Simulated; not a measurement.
# Sb_Zn in ZnS (F-43m), charge −1, part 2 of 2

Wanted: the geometry of Sb_Zn at charge −1 in ZnS (F-43m), and the states that it brings. We take a cell of 54 host atoms with 1 Zn taken out and 1 Sb put in.

Plane-wave PAW DFT, r2SCAN; relaxation and single points of a defect supercell at fixed charge in a uniform background.

So far. Step 2 (Geometry, r2SCAN): Among the bonds that opened: S24–Sb47 2.33 to 3.19 Å.

## 3. Single point

Level of this step: plane-wave PAW DFT, r2SCAN; single point of a charged defect supercell on the structure relaxed with r2SCAN; PAW set soft_1.

The relaxed structure is kept and the sampling changed to a 2×2×2 shifted mesh. This run also reports how far each state near the gap is spread.

The sampling is now a 2×2×2 shifted mesh.

Input file qm1.point/input.yaml:

```yaml
crystal:
  checkpoint: "../qm1.relax.run"
  host: checkpoint
total_charge: -1
basis:
  ecutwfc: 500
  xc_grid: 2
hamiltonian:
  xc: r2scan
  pseudopotentials: { kind: paw, paw: { folder: soft_1 } }
kpoints:
  mp_grid: { grid: [2, 2, 2], shift: [0.5, 0.5, 0.5] }
scf:
  occupations: { method: fermi_dirac, width: 0.01 }
  max_iter: 80
output:
  forces: true
  eigenvalues: true
  charged_corrections:
    epsilon: 6.09
    static_epsilon: 9.21
    defect_position: [0.666667, 0.333333, 0.666667]
  eigenstates: { localisation: true }
  populations: true
  band_densities: [{ bands: [v1, v1] }, { bands: [c1, c1] }]
  write_density: true
  write_potential: true
  volumetric_format: npy
checkpoint:
  read: "../qm1.relax.run"
  write: "../qm1.point.run"
  compress: false
  write_wavefunctions: false
  write_every: 100000
```

Launch:

```sh
$ dft run input.yaml --threads 4 --pin off --max-ram 15073MiB --backend cpu --events-out ev --progress --plain --runs-dir out
```

Numbers of over 12 decimals in the logs are rounded to 6 here.

Log:

```text
[...]
crystal.checkpoint: the structure is that of <dir>, a `relax` run, at its step 18: its result, under r2scan at a charge of -1 e; 54 atoms read, 0 with a starting moment; crystal.structure_sha256 for this input is
[...]
Crystal: 54 atoms, lattice volume = 1057.178 Å³
Basis set: ecut = 500 eV, 26813 PW (Γ), exchange–correlation on 180×180×180 points (8 copies of the dense FFT grid, shifted against one another)
Bands: 299, of which v1, the nominal top of the filled ones, is band 245 counted from 1 (244 counted from 0)
Symmetry: 1 space group operations
[...]
k-points: 4 of 8 (time reversal used)
[...]
SCF iter   8: F=-117464.436102 eV  HF=-117464.436103 eV  |F-HF|=7.59e-8  |Δ(HF+E_count)|=   2.62e-8  Δρ=3.71e-6  dr2=8.12e-8  dr2_τ=1.27e-9  ethr=2.04e-11  ⟨swp⟩=23.8  Hψ=14442  notcnv=0
SCF 1 converged in 8 iterations: F = -117464.436102 eV  dr2 = 8.12e-8
[...]
SCF converged after 8 iterations
Free energy (F): -117464.436102 eV
[...]
Internal energy: -117464.436102 eV  (E = F + TS)
E sigma→0 (E₀):  -117464.436102 eV
Fermi energy:    8.321972 eV
[...]
--- Forces (eV/Å), atoms counted from 1 ---
  atom   1  Zn     0.02961319     0.02361923     0.02428769
  atom   2  S     -0.04849850    -0.03545531     0.04982378
  [... 6 atoms left out ...]
  atom   9  Zn     0.01906431     0.00116516     0.01727162
  [... 12 atoms left out ...]
  atom  22  S     -0.08637784    -0.13726610    -0.21473818
  [... 1 atom left out ...]
  atom  24  S      0.05377633    -0.00044710    -0.00471393
  [... 3 atoms left out ...]
  atom  28  S      0.04497152     0.10861906     0.18523704
  atom  29  Zn    -0.01911291     0.04398929     0.05045607
  [... 7 atoms left out ...]
  atom  37  Zn    -0.01605278     0.03817021     0.03417646
  [... 2 atoms left out ...]
  atom  40  S      0.19749636     0.07799631     0.21084679
  atom  41  Zn     0.04005013     0.00040243     0.04734102
  [... 1 atom left out ...]
  atom  43  Zn     0.02297698     0.02773328     0.01412540
  [... 3 atoms left out ...]
  atom  47  Sb    -0.10944021     0.04056178    -0.05692983
  [... 7 atoms left out ...]
  max |Σ_I F_I| component: 1.07e-3 eV/Å
--- Charged-cell corrections in eV (Makov–Payne, q = -1.000 e, ε = 6.090 of the electrons, 9.210 with the ions) ---
[...]
E_corr1          = +0.335193  (monopole, q²α_M/2εL)
  F Makov-Payne    = n/a  (the rows are of the electrons' constant alone; dft place-levels tells what screens the charge)
[...]
--- Band table (eV) ---
[...]
[... further k-points left out ...]
--- Löwdin populations: 54 sites ---
  site symbol       q [e]
     0     Zn     10.6786
     1      S      7.1128
  [... 6 atoms left out ...]
     8     Zn     10.6994
  [... 12 atoms left out ...]
    21      S      6.9023
  [... 1 atom left out ...]
    23      S      7.1272
  [... 3 atoms left out ...]
    27      S      6.9634
    28     Zn     10.6739
  [... 7 atoms left out ...]
    36     Zn     10.6740
  [... 2 atoms left out ...]
    39      S      6.9985
    40     Zn     10.6751
  [... 1 atom left out ...]
    42     Zn     10.6794
  [... 3 atoms left out ...]
    46     Sb     14.9738
  [... 7 atoms left out ...]
  spilling = 0.010737 (of n_electrons = 490.000000)
--- Band densities, each state counted as filled ---
  window                                       electrons  max residual (eV)  cut levels
  bands: [v1, v1]                               2.000000             3.4e-9           0
  bands: [c1, c1]                               2.000000             4.7e-4           0
```

The job ended after 3.4 min (4 threads of Arm Neoverse V1, shared host; peak memory 7.3 GiB).

Reading the cycles: dr2 is the Hartree energy of the density residual (eV), the measure of convergence; HF is the Harris–Foulkes estimate of the energy, which meets the free energy F at convergence.

Under r2SCAN at a 2×2×2 shifted mesh the largest force component on this structure is 0.21 eV/Å, so it isn't at rest in these settings.

States next to the filling edge at the first k-point, on the run's own zero (eigenstates.tsv). The participation number counts the atoms that a state is spread over, of 54; bands count from 0.

```
spin  band  energy (eV)  occupation  participation  largest share on  share
both   239        5.296        2.00           30.2               S24   0.09
both   240        5.395        2.00           32.3               S24   0.06
both   241        5.692        2.00           34.4               S24   0.06
both   242        5.902        2.00           11.1               S24   0.21
both   243        6.253        2.00            5.9               S40   0.30
both   244        7.520        2.00            4.9              Sb47   0.41
both   245        8.789        0.00           16.0              Sb47   0.21
both   246        9.059        0.00           20.8              Sb47   0.18
both   247        9.589        0.00           41.6              Zn19   0.04
both   248        9.799        0.00           38.3               Zn5   0.06
both   249        9.812        0.00           30.0              Sb47   0.10
```

Under r2SCAN at the first k-point of a 2×2×2 shifted mesh, the highest filled state is spread over 5 of 54 atoms, and the lowest empty one, 1.27 eV above it, is spread over 16 of 54 atoms.

Valence electrons by atom (Löwdin), nearest atoms first, with the excess over far atoms of the same element, which can also hold differences between inequivalent host sites (the log counts sites from 0):

```csv
atom,distance from the centre (Å),electrons,excess
Sb47,0.84,14.974,-
S22,2.32,6.902,-0.236
S24,2.44,7.127,-0.011
S28,2.74,6.963,-0.175
S40,3.11,6.998,-0.139
Zn9,3.49,10.699,0.021
Zn29,3.72,10.674,-0.005
Zn43,3.73,10.679,0.001
```

Smooth density of the highest filled band in the ac plane at fractional y = 0.333, through the centre, with atoms of Zn and Sb within 0.45 Å of it.

Ten steps, logarithmic in the rise over the least value, from '0' (0.00 Å⁻³) to '9' (0.16 Å⁻³), each cell a mean:
```
21000000002322211000122000000001
00000000000110013442100000000000
00000000000000135765300000000000
00000000000000125665310010000000
00000000000000012333112322100000
00000000000000000013566654210000
00000000001000000136799986420011
53000000001200000136899998641013
33100000000110000024678888742001
00000000000000000001222664431000
00000000000000001100134675331000
10000000000000001220146788875300
11100000000000001221025688987530
01100000000000000111003567887543
10000000000000000000111235665676
51111100001000000001353002344588
53112210000000000001243000011235
12112321000000000110010001233210
10001221110000000000000000123432
10000012221000000000000000001222
00000001111110000000000000000000
00000000111111111000000000001100
10000000133222221100110000000101
31000000135422332100231000000002
```
Columns run along a (11.4 Å), rows up along c (11.4 Å). Atoms in or near the plane, at fractional coordinates: Zn at (0.00, 0.00), Zn at (0.96, 0.35), Zn at (0.01, 0.67), Zn at (0.33, 0.01), Zn at (0.33, 0.33), Zn at (0.34, 0.67), Zn at (0.66, 0.00), Zn at (0.67, 0.33), Sb at (0.73, 0.59).

Smooth density of the lowest empty band in the ac plane at fractional y = 0.333, through the centre, with atoms of Zn and Sb within 0.45 Å of it.

Values in units of 1e-2 Å⁻³, 13 rows by 16 columns, each cell a mean:
```
0.1 0.1 0.0 0.1 0.0 0.0 0.0 0.0 0.1 0.0 0.2 0.1 0.0 0.1 0.0 0.0
0.0 0.0 0.0 0.1 0.0 0.0 0.0 0.0 0.1 0.1 0.1 0.2 0.1 0.0 0.1 0.0
0.0 0.0 0.0 0.0 0.0 0.1 0.1 0.0 0.0 0.1 0.1 0.4 0.5 0.3 0.1 0.0
0.4 0.1 0.0 0.0 0.1 0.4 0.3 0.1 0.1 0.9 1.3 0.5 1.6 1.2 0.4 0.3
1.2 0.3 0.1 0.2 0.1 1.1 0.7 0.2 0.9 1.1 5.9 3.3 2.0 3.1 1.0 0.3
0.2 0.4 0.2 0.3 0.4 0.2 0.9 0.7 1.5 3.1 2.8 7.6 2.2 2.0 1.4 0.2
0.1 0.2 0.2 0.1 0.1 0.1 0.3 0.7 0.3 1.2 0.6 2.2 2.5 0.5 0.6 0.2
0.1 0.0 0.1 0.1 0.0 0.0 0.1 0.2 0.3 0.1 0.1 0.1 0.5 0.2 0.1 0.3
0.1 0.0 0.0 0.0 0.0 0.1 0.1 0.0 0.1 0.1 0.3 0.1 0.1 0.0 0.1 1.2
0.1 0.0 0.0 0.0 0.0 0.0 0.0 0.0 0.1 0.1 0.1 0.1 0.0 0.1 0.1 0.1
0.0 0.0 0.0 0.0 0.0 0.0 0.0 0.0 0.1 0.1 0.0 0.0 0.0 0.0 0.1 0.0
0.1 0.0 0.0 0.0 0.0 0.0 0.1 0.1 0.1 0.1 0.1 0.0 0.0 0.0 0.0 0.1
0.2 0.1 0.1 0.0 0.0 0.2 0.1 0.1 0.1 0.1 0.4 0.1 0.0 0.0 0.1 0.1
```
Columns run along a (11.4 Å), rows up along c (11.4 Å). Atoms in or near the plane, at fractional coordinates: Zn at (0.00, 0.00), Zn at (0.96, 0.35), Zn at (0.01, 0.67), Zn at (0.33, 0.01), Zn at (0.33, 0.33), Zn at (0.34, 0.67), Zn at (0.66, 0.00), Zn at (0.67, 0.33), Sb at (0.73, 0.59).

Electrostatic potential energy in the ac plane at fractional y = 0.333, through the centre, with atoms of Zn and Sb within 0.45 Å of it. With pseudopotentials it is smooth inside the atoms' cores, unlike the true potential.

Ten even steps from '0' (-57 eV) to '9' (11 eV), each cell a mean:
```
01589999852137999986200489999862
54689878897668987788754689877887
98999876799999998778999999976789
99999998889999999989999999998889
99999999999999999999999999999999
89999999877899999999999999999877
36899999631379999999999999999842
01589999720027999999865679999840
10379999862015899999853345899974
65689987888657898889863333689998
99999986789999998778886433589999
99999998889999999888899766789999
99999999999999999999999999999999
99999999878999999998889999997667
68999998523589999984236899996202
26999998510048999984001589997300
26899889840027999997300379999742
78998767886457997788864579988887
99999866799989998668998899987789
99999987899999999878999999998889
99999999999999999999999999999999
99999998767999999988899999999888
47999998411479999974247999999732
03799999510048999973002799999720
```
Columns run along a (11.4 Å; values clipped at the 3rd and 97th percentile), rows up along c (11.4 Å). Atoms in or near the plane, at fractional coordinates: Zn at (0.00, 0.00), Zn at (0.96, 0.35), Zn at (0.01, 0.67), Zn at (0.33, 0.01), Zn at (0.33, 0.33), Zn at (0.34, 0.67), Zn at (0.66, 0.00), Zn at (0.67, 0.33), Sb at (0.73, 0.59).

From the caveats of place-levels on the r2SCAN run of this state at a 2×2×2 shifted mesh, each cut to its opening words:

- charge −1: it parts from the run at its places by a charge that spreads by about 1.7 Å along one vector (1.6 Å or more is wide), by its potential at epsilon 6.09, taken [...]
- charge −1: its alignment with the host at atomic sites is doubtful: the mean over the far sites moves by +0.1933 eV from their farther parts to their nearer, more than [...]
- charge −1: its sublattices stand up to 0.0120 Å off the host's, which by the two runs' forces adds about +0.01 eV to its energy against the host's, and moves the band [...]

## 4. Outcome

* charge: −1
* total moment: none, the run has no spin polarisation
* energy gained in the first finished relaxation of this state as set up: 5.01 eV, from the randomly displaced start
* largest displacement from the ideal sites: 0.84 Å
* neighbours of Sb47: S 2.60, S 2.61, S 2.64, Zn 2.71, S 3.19, Zn 3.41 Å
* move of Sb47 off its site: 0.84 Å
* highest filled state at the first k-point: spread over 5 of 54 atoms
* lowest empty state at the first k-point: 1.27 eV above it, spread over 16 of 54 atoms

**Reading.** At charge −1 the cell relaxes by 5.01 eV from its start (a figure that depends in part on that start) in its first finished relaxation; after the last one (r2SCAN) atoms stand up to 0.84 Å from the ideal sites; at the first k-point the highest filled state is spread over 5 of 54 atoms and the lowest empty one lies 1.27 eV above it. place-levels (r2SCAN) holds charge −1 at 0 μB, and puts (0/−1) at 2.55 eV above the valence top, with a gap of 2.70 eV. The energy fell by 5.015 eV from the randomly displaced start; against the sites as typed, Sb47 ends farthest off, by 0.84 Å, once the mean shift is taken out. Sb47 ends 0.84 Å from where it was put, so the defect's name tells the start alone. Against a neutral run at the same places, place-levels reads the difference in charge as wide (1.72 Å where it is widest against the cell, wide from 1.62 Å); the carrier so read can be that of either run. What this leaves open: r2SCAN makes the gap too small and tends to spread out bound carriers; spin–orbit coupling, which can matter with heavy atoms, is left out; force components of up to 0.21 eV/Å remain in a run at the final settings.

[Logs are printed without paths, hosts, clocks, repeated set-up lines and the standing remarks that a program may print on its own settings, such as how far it seeks lower states.]

[Hosts, paths, dates, database ids (printed as entryN), source tags and the programs' standing remarks are cut or masked in the printed files.]

[A defect's name tells the site on which it was built; relaxed atoms can leave that site.]

[For some hosts the program warned that the k-mesh of the response run may be too coarse for force constants and the static dielectric constant; such warnings are not shown here.]
